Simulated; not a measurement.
# B2O3 (Cmc2_1): Cl_O, q = +1

One charge state (+1) of a substitutional impurity in B2O3 (Cmc2_1), run in a cell of 80 host atoms with 1 O taken out and 1 Cl put in.

Program: an electronic-structure code. Level of theory: plane-wave PAW DFT, PBEsol; relaxation and single points of a defect supercell at fixed charge in a uniform background. Results are calculated unless marked as measured.

### Step 1. The structure

The cell holds 80 atoms: 32 B, 47 O and 1 Cl. Its edges and angles: a = 9.090 Å, b = 9.090 Å, c = 8.269 Å, α = 90.0°, β = 90.0°, γ = 61.2°. It derives from B2O3 (space group Cmc2_1). Nearest the centre at fractional (0.622, 0.378, 0.500): Cl56 at 0.00 Å, B12 at 1.38 Å, B73 at 1.38 Å, O49 at 2.37 Å, O48 at 2.37 Å, O9 at 2.41 Å, O68 at 2.41 Å, O17 at 2.44 Å. The cell carries charge +1.

Structure file:

```xyz
80
Lattice="7.8261 -4.6243 0.0000 7.8261 4.6243 0.0000 0.0000 0.0000 8.2688" Properties=species:S:1:pos:R:3 pbc="T T T"
B     1.2924    0.7344    2.3471
B     6.5338   -0.7344    0.2799
B     1.2924   -0.7344    0.2799
B     6.5338    0.7344    2.3471
O     3.9131   -1.1800    2.0672
O     3.9131    1.1800    0.0000
O     6.1873   -0.6025    1.7307
O     1.6388    0.6025    3.7979
O     6.1873    0.6025    3.7979
O     1.6388   -0.6025    1.7307
B     1.2924    0.7344    6.4815
B     6.5338   -0.7344    4.4143
B     1.2924   -0.7344    4.4143
B     6.5338    0.7344    6.4815
O     3.9131   -1.1800    6.2017
O     3.9131    1.1800    4.1345
O     6.1873   -0.6025    5.8651
O     1.6388    0.6025    7.9323
O     6.1873    0.6025    7.9323
O     1.6388   -0.6025    5.8651
B     5.2055    3.0465    2.3471
B    10.4468    1.5777    0.2799
B     5.2055    1.5777    0.2799
B    10.4468    3.0465    2.3471
O     7.8261    1.1321    2.0672
O     7.8261    3.4922    0.0000
O    10.1004    1.7096    1.7307
O     5.5519    2.9146    3.7979
O    10.1004    2.9146    3.7979
O     5.5519    1.7096    1.7307
B     5.2055    3.0465    6.4815
B    10.4468    1.5777    4.4143
B     5.2055    1.5777    4.4143
B    10.4468    3.0465    6.4815
O     7.8261    1.1321    6.2017
O     7.8261    3.4922    4.1345
O    10.1004    1.7096    5.8651
O     5.5519    2.9146    7.9323
O    10.1004    2.9146    7.9323
O     5.5519    1.7096    5.8651
B     5.2055   -1.5777    2.3471
B    10.4468   -3.0465    0.2799
B     5.2055   -3.0465    0.2799
B    10.4468   -1.5777    2.3471
O     7.8261   -3.4922    2.0672
O     7.8261   -1.1321    0.0000
O    10.1004   -2.9146    1.7307
O     5.5519   -1.7096    3.7979
O    10.1004   -1.7096    3.7979
O     5.5519   -2.9146    1.7307
B     5.2055   -1.5777    6.4815
B    10.4468   -3.0465    4.4143
B     5.2055   -3.0465    4.4143
B    10.4468   -1.5777    6.4815
O     7.8261   -3.4922    6.2017
Cl    7.8261   -1.1321    4.1345
O    10.1004   -2.9146    5.8651
O     5.5519   -1.7096    7.9323
O    10.1004   -1.7096    7.9323
O     5.5519   -2.9146    5.8651
B     9.1185    0.7344    2.3471
B    14.3599   -0.7344    0.2799
B     9.1185   -0.7344    0.2799
B    14.3599    0.7344    2.3471
O    11.7392   -1.1800    2.0672
O    11.7392    1.1800    0.0000
O    14.0134   -0.6025    1.7307
O     9.4650    0.6025    3.7979
O    14.0134    0.6025    3.7979
O     9.4650   -0.6025    1.7307
B     9.1185    0.7344    6.4815
B    14.3599   -0.7344    4.4143
B     9.1185   -0.7344    4.4143
B    14.3599    0.7344    6.4815
O    11.7392   -1.1800    6.2017
O    11.7392    1.1800    4.1345
O    14.0134   -0.6025    5.8651
O     9.4650    0.6025    7.9323
O    14.0134    0.6025    7.9323
O     9.4650   -0.6025    5.8651
```

Known beforehand: the electronic dielectric constant, (3.12, 2.97, 3.02), and the static one, (6.32, 6.24, 6.26), computed on the host (DFPT, PBEsol).

The cell's shortest repeat is 8.3 Å.

### Step 2. Relaxation, PBEsol

Each atom starts 0.05 Å or so off its site in a random direction: a symmetric start keeps its symmetry, and would miss off-centre moves and Jahn–Teller distortions. Forces are taken at one point at (¼, ¼, ¼). The cell holds 1 electron fewer than the neutral one, with a uniform background that keeps it neutral on the whole.

qp1.relax/input.yaml

```yaml
crystal:
  lattice:
    - [3.91306826, -2.31212515, 0.0]
    - [3.91306826, 2.31212515, 0.0]
    - [0.0, 0.0, 4.13440522]
  atoms:
    - { symbol: B, position: [0.0063255, 0.32394845, 0.567691] }
    - { symbol: B, position: [0.9936745, 0.67605155, 0.067691] }
    - { symbol: B, position: [0.32394845, 0.0063255, 0.067691] }
    - { symbol: B, position: [0.67605155, 0.9936745, 0.567691] }
    - { symbol: O, position: [0.75518604, 0.24481396, 0.50001086] }
    - { symbol: O, position: [0.24481396, 0.75518604, 1.086e-05] }
    - { symbol: O, position: [0.92088681, 0.66030242, 0.41860456] }
    - { symbol: O, position: [0.07911319, 0.33969758, 0.91860456] }
    - { symbol: O, position: [0.66030242, 0.92088681, 0.91860456] }
    - { symbol: O, position: [0.33969758, 0.07911319, 0.41860456] }
  supercell: [2, 2, 2]
  defects: [{ substitution: { at: 55, symbol: Cl } }]
total_charge: 1
basis:
  ecutwfc: 420
  xc_grid: 2
hamiltonian:
  xc: pbesol
kpoints:
  mp_grid: { grid: [1, 1, 1], shift: [0.25, 0.25, 0.25] }
scf:
  occupations: { method: fixed }
  max_iter: 60
output:
  forces: true
  charged_corrections: { epsilon: [3.12, 2.97, 3.02], static_epsilon: [6.32, 6.24, 6.26] }
relax:
  f_tol: 0.02
  max_steps: 80
  random_displacement: { amplitude: 0.05, seed: 6589 }
checkpoint:
  write: "../qp1.relax.run"
  compress: false
  write_wavefunctions: true
  write_every: 100000
```

Run with:

```
> dft run input.yaml --threads 2 --pin off --max-ram 3768MiB --backend cpu --events-out ev --progress --plain --runs-dir out
```

Numbers of over 12 decimals in the logs are rounded to 6 here.

The program printed:

```text
[... repeated set-up lines and file paths are left out, and long positions are rounded to six places ...]
Engine: dft, aarch64-unknown-linux-gnu
Pseudopotentials: kind: paw
Pseudopotential: B, paw, valence charge 3, recommended cutoff 420 eV (normal), B.paw
Pseudopotential: O, paw, valence charge 6, recommended cutoff 420 eV (normal), O.paw
Pseudopotential: Cl, paw, valence charge 7, recommended cutoff 420 eV (normal), Cl.paw
Functional definition: PBEsol
  exchange = pbesol_x
  correlation = pbesol_c
Crystal: 80 atoms, lattice volume = 598.497 Å³
Basis set: ecut = 420 eV, 11727 PW (Γ), exchange–correlation on 128×128×120 points (8 copies of the dense FFT grid, shifted against one another)
Bands: 272, of which v1, the nominal top of the filled ones, is band 192 counted from 1 (191 counted from 0)
Symmetry: 1 space group operations
k-points: 1
Non-local potential: B, projectors of the file, l = 0: 2, l = 1: 2, l = 2: 1
Non-local potential: O, projectors of the file, l = 0: 2, l = 1: 2, l = 2: 1
Non-local potential: Cl, projectors of the file, l = 0: 2, l = 1: 2, l = 2: 2
PAW form: soft (Blöchl's): semilocal exchange-correlation on the pseudo side does not see the compensation charge
PAW frozen core: B, regenerated for the run's functional, and the local potential with it (the file was generated under x = pbe(κ = 0.804, μ = 0.219515), c = pbe(β = 0.066725))
PAW frozen core: O, regenerated for the run's functional, and the local potential with it (the file was generated under x = pbe(κ = 0.804, μ = 0.219515), c = pbe(β = 0.066725))
PAW frozen core: Cl, regenerated for the run's functional, and the local potential with it (the file was generated under x = pbe(κ = 0.804, μ = 0.219515), c = pbe(β = 0.066725))
PAW one-centre angular grid: B, 110 points (default); XC on 64 Gauss nodes
PAW one-centre angular grid: O, 110 points (default); XC on 64 Gauss nodes
PAW one-centre angular grid: Cl, 110 points (default); XC on 64 Gauss nodes
Initial density: superposition of atomic densities (neutral atoms scaled as one to the charged cell's electrons: chi_scale 0, normalization atom), corrected by the library's trained network
Initial wavefunctions: pseudopotential atomic-orbital guess
Functional: x = pbesol(κ = 0.804, μ = 0.123457), c = pbesol(β = 0.046)
SCF iter   1: F=—  HF=-32373.493792 eV  |F-HF|=—  |Δ(HF+E_count)|=         —  Δρ=7.81e-3  dr2=4.61e-1  ethr=1.77e-3  ⟨swp⟩=6.0  Hψ=892  notcnv=0  defer=77
preconditioner: auto → Resta (q_TF=auto, 2.534 Å⁻¹)  ε∞=3.4  [insulator: Δε(μ)=5.808 eV  Ē_g=19.269 eV  n_scr=162 (ndim 8)  ℏωp=29.7 eV  f_vac=0.040  ε∞_Penn≈3.4]
SCF iter   2: F=—  HF=-32373.376641 eV  |F-HF|=—  |Δ(HF+E_count)|=   1.17e-1  Δρ=3.26e-3  dr2=9.31e-2  ethr=1.20e-4  ⟨swp⟩=3.0  Hψ=428  notcnv=0  defer=78
SCF iter   3: F=—  HF=-32373.348069 eV  |F-HF|=—  |Δ(HF+E_count)|=   2.86e-2  Δρ=1.31e-3  dr2=1.14e-2  ethr=2.42e-5  ⟨swp⟩=4.0  Hψ=394  notcnv=0  defer=78
SCF iter   4: F=—  HF=-32373.344755 eV  |F-HF|=—  |Δ(HF+E_count)|=   3.31e-3  Δρ=4.36e-4  dr2=8.83e-4  ethr=2.96e-6  ⟨swp⟩=3.0  Hψ=392  notcnv=0  defer=78
SCF iter   5: F=—  HF=-32373.345207 eV  |F-HF|=—  |Δ(HF+E_count)|=   4.52e-4  Δρ=1.56e-4  dr2=1.00e-4  ethr=2.30e-7  ⟨swp⟩=2.0  Hψ=464  notcnv=0  defer=78
SCF iter   6: F=—  HF=-32373.345199 eV  |F-HF|=—  |Δ(HF+E_count)|=   7.46e-6  Δρ=4.67e-5  dr2=1.01e-5  ethr=2.60e-8  ⟨swp⟩=2.0  Hψ=387  notcnv=0  defer=78
SCF iter   7: F=-32373.345204 eV  HF=-32373.345203 eV  |F-HF|=4.50e-7  |Δ(HF+E_count)|=   4.19e-6  Δρ=1.14e-5  dr2=7.77e-7  ethr=2.60e-9  ⟨swp⟩=4.0  Hψ=804  notcnv=0
SCF 1 converged in 7 iterations: F = -32373.345204 eV  dr2 = 7.77e-7
  greatest PAW one-centre occupation: 0.962 electrons in one spin orbital (limit 2), on the Cl atom at site 55 (counted from 0), in its partial waves of l = 0
relax step   1: F+E_penalty+E_count = -32373.34520375 eV  Δ(F+E_penalty+E_count) = +0.000e0 eV  max|allowed force component| = 2.978e1 eV/Å  Δτ_max = 0.0000 Å  (7 SCF iters, dr2 threshold 1.00e-5 eV, accepted)
[... the SCF cycles and remarks between the steps are left out from here to the last step ...]
relax step   2: F+E_penalty+E_count = -32381.45731868 eV  Δ(F+E_penalty+E_count) = -8.112e0 eV  max|allowed force component| = 1.378e1 eV/Å  Δτ_max = 0.1310 Å  (6 SCF iters, dr2 threshold 1.00e-4 eV, accepted)
relax step   3: F+E_penalty+E_count = -32385.37353116 eV  Δ(F+E_penalty+E_count) = -3.916e0 eV  max|allowed force component| = 4.412e0 eV/Å  Δτ_max = 0.1533 Å  (6 SCF iters, dr2 threshold 1.00e-4 eV, accepted)
relax step   4: F+E_penalty+E_count = -32386.28860854 eV  Δ(F+E_penalty+E_count) = -9.151e-1 eV  max|allowed force component| = 1.003e0 eV/Å  Δτ_max = 0.1969 Å  (5 SCF iters, dr2 threshold 1.00e-4 eV, accepted)
relax step   5: F+E_penalty+E_count = -32386.39973206 eV  Δ(F+E_penalty+E_count) = -1.111e-1 eV  max|allowed force component| = 1.598e-1 eV/Å  Δτ_max = 0.0546 Å  (5 SCF iters, dr2 threshold 6.28e-5 eV, accepted)
relax step   6: F+E_penalty+E_count = -32386.40370244 eV  Δ(F+E_penalty+E_count) = -3.970e-3 eV  max|allowed force component| = 1.988e-2 eV/Å  Δτ_max = 0.0094 Å  (5 SCF iters, dr2 threshold 1.60e-6 eV, accepted)
iter 1 solved again at ethr=1.21e-10 eV; its pass at ethr=3.10e-3 eV (dr2=4.65e-7 eV) is discarded
SCF iter   1: F=—  HF=-32386.403731 eV  |F-HF|=—  |Δ(HF+E_count)|=         —  Δρ=8.40e-6  dr2=4.64e-7  ethr=1.21e-10  ⟨swp⟩=1.0  Hψ=618  notcnv=0  defer=73
SCF iter   2: F=—  HF=-32386.403702 eV  |F-HF|=—  |Δ(HF+E_count)|=   2.82e-5  Δρ=4.66e-6  dr2=1.83e-7  ethr=1.21e-10  ⟨swp⟩=2.0  Hψ=349  notcnv=0  defer=73
SCF iter   3: F=-32386.403703 eV  HF=-32386.403703 eV  |F-HF|=1.01e-8  |Δ(HF+E_count)|=   6.24e-8  Δρ=2.59e-6  dr2=3.40e-8  ethr=2.60e-11  ⟨swp⟩=4.0  Hψ=699  notcnv=0
SCF 7 converged in 3 iterations: F = -32386.403703 eV  dr2 = 3.40e-8
relax step   7: F+E_penalty+E_count = -32386.40370253 eV  Δ(F+E_penalty+E_count) = -8.208e-8 eV  max|allowed force component| = 1.993e-2 eV/Å  Δτ_max = 0.0000 Å  (3 SCF iters, accepted)
NSCF: frozen V_eff on 1 k-points
the band table was solved once a step of the walk had ended and its energy, with any forces and stress, was formed, with the checks that follow a solve (1384 applications of the Hamiltonian). They found nothing against the state; [...]
SCF converged after 3 iterations
Free energy (F): -32386.403703 eV
Harris-Foulkes:  -32386.403703 eV  (|F-HF|=1.01e-8)
Internal energy: -32386.403703 eV  (E = F + TS)
E sigma→0 (E₀):  -32386.403703 eV
Fermi energy:    6.045155 eV
--- Per-component energies (eV) ---
  E_band       = -818.858337
  E_kinetic    = 10070.810783
  E_local      = -19066.117786  (includes V_loc(G=0)·N_el)
  E_nonlocal   = 2668.504445
  E_hartree    = 6522.945249
  E_xc         = -4538.618365
  E_vxc        = -5717.650339  (∫ρ·V_xc dr)
  E_paw        = -10266.832041  (= ΣΔE_a)
  E_vpaw       = -1820.421248  (= ΣTr[D̂ρ^β])
  E_aug_tail   = 0.121217  (compensation charges beyond the density's cutoff)
  E_ewald      = -17779.424917
  E_core_change = 2.207714  (= ΣΔE_core)
  E_smearing   = -0.000000  (= −TS)
  E_closure    = 0.000000  (closes the sum)
  E_deformation_potential = 15.409648  (in the stress; not in F)
  Σ components = -32386.403703   (vs F -32386.403703, Δ=0.00e0)
--- Forces (eV/Å), atoms counted from 1 ---
  atom   1  B     -0.00244627     0.00167425     0.00883623
  atom   2  B     -0.00325366    -0.00514879     0.00909891
  [... 1 atom left out ...]
  atom   4  B      0.01072727     0.00868973     0.00531513
  [... 4 atoms left out ...]
  atom   9  O      0.00646932    -0.00441208     0.00133936
  [... 2 atoms left out ...]
  atom  12  B     -0.00552403     0.00039992    -0.00522725
  [... 4 atoms left out ...]
  atom  17  O     -0.00377054    -0.00069985     0.00565539
  [... 30 atoms left out ...]
  atom  48  O      0.00126572     0.00414589    -0.00125178
  atom  49  O      0.00450977     0.00091860     0.00247352
  [... 6 atoms left out ...]
  atom  56  Cl     0.00031258    -0.00742164     0.00728110
  [... 11 atoms left out ...]
  atom  68  O     -0.01017995    -0.01222828     0.00271763
  [... 4 atoms left out ...]
  atom  73  B      0.00383767     0.00757999    -0.01993494
  [... 6 atoms left out ...]
  atom  80  O      0.00607310    -0.00581335     0.00485747
  max |Σ_I F_I| component: 1.55e-5 eV/Å
--- Charged-cell corrections in eV (Makov–Payne, q = +1.000 e, ε = [6.320, 6.240, 6.260]) ---
  F (periodic)     = -32386.403703  (uncorrected; the corrections below are reported, never added to it)
  E_corr1          = +0.389489  (monopole, q²α_M/2ε̄L, of the cell on which ε is isotropic)
  F Makov-Payne    = -32386.014213  (F + E_corr1; no measured alignment; for a localised charge, not one spread in a band: unchecked)
  no potential alignment in this run, which stands beside a crystal: run the host's input off dft write-host-input, and read the two finished runs by dft place-levels (neither reads a slab, a wire or a sheet, whose cell leaves a vacuum)
--- Band table (eV) ---
  k-point 0: bands = ["-15.9408", "-15.6728", "-15.3277", "-15.0934", [... 264 left out ...] "19.4157", "19.4780", "19.5133", "19.5840"]
--- Relaxed structure (7 steps of the walk, 7 accepted, 0 SCFs on fresh bases) ---
  F+E_penalty+E_count = -32386.40370253 eV   max|allowed force component| = 1.993e-2 eV/Å
  atoms:
    - { symbol: B, position: [0.002453, 0.163399, 0.283125] }
    - { symbol: B, position: [0.497128, 0.337749, 0.033640] }
    [... 1 atom left out ...]
    - { symbol: B, position: [0.338530, 0.495681, 0.281777] }
    [... 4 atoms left out ...]
    - { symbol: O, position: [0.329409, 0.461511, 0.460496] }
    [... 2 atoms left out ...]
    - { symbol: B, position: [0.471324, 0.323757, 0.536634] }
    [... 4 atoms left out ...]
    - { symbol: O, position: [0.451845, 0.326869, 0.708631] }
    [... 30 atoms left out ...]
    - { symbol: O, position: [0.522170, 0.161471, 0.460714] }
    - { symbol: O, position: [0.838734, 0.477940, 0.460718] }
    [... 6 atoms left out ...]
    - { symbol: Cl, position: [0.667060, 0.333103, 0.484929] }
    [... 11 atoms left out ...]
    - { symbol: O, position: [0.538732, 0.670738, 0.460513] }
    [... 4 atoms left out ...]
    - { symbol: B, position: [0.676466, 0.528788, 0.536687] }
    [... 6 atoms left out ...]
    - { symbol: O, position: [0.673316, 0.548265, 0.708678] }
```

The job ended after 2.6 min (2 threads of Arm Neoverse N1, shared host; peak memory 1.2 GiB).

Relaxation path:

```
step  energy less that of the first step (eV)  largest force component (eV/Å)
   1                                   0.0000                         29.7764
   2                                  -8.1121                         13.7796
   3                                 -12.0283                          4.4116
   4                                 -12.9434                          1.0026
   5                                 -13.0545                          0.1598
   6                                 -13.0585                          0.0199
   7                                 -13.0585                          0.0199
```

The atoms that moved most (Å, from the sites as typed, ahead of the random displacement, the mean shift of all atoms taken out):

```
atom      dx      dy      dz  length
Cl56   0.000  -0.417  -0.126   0.436
 B12  -0.313   0.047   0.022   0.317
 B73   0.313   0.046   0.022   0.317
 O48  -0.203   0.037   0.011   0.207
 O49   0.203   0.036   0.011   0.206
 O17  -0.094   0.020  -0.007   0.097
 O80   0.094   0.019  -0.006   0.096
  O5  -0.046   0.010  -0.076   0.089
```

The largest force component ends at 0.0199 eV/Å, within the tolerance of 0.02 eV/Å. The energy fell by 13.06 eV, counted from the randomly displaced start.

Neighbours of Cl56 at the end:

```
atom  distance (Å)
 B73         1.871
 B12         1.871
 O49         2.488
 O48         2.488
 O80         2.713
 O17         2.713
 O68         2.714
  O9         2.714
 O45         2.758
```

(Part 1 of 2 ends here.)

[Logs are printed without paths, hosts, clocks, repeated set-up lines and the standing remarks that a program may print on its own settings, such as how far it seeks lower states.]

[Hosts, paths, dates, database ids (printed as entryN), source tags and the programs' standing remarks are cut or masked in the printed files.]

[A defect's name tells the site on which it was built; relaxed atoms can leave that site.]

[For some hosts the program warned that the k-mesh of the response run may be too coarse for force constants and the static dielectric constant; such warnings are not shown here.]
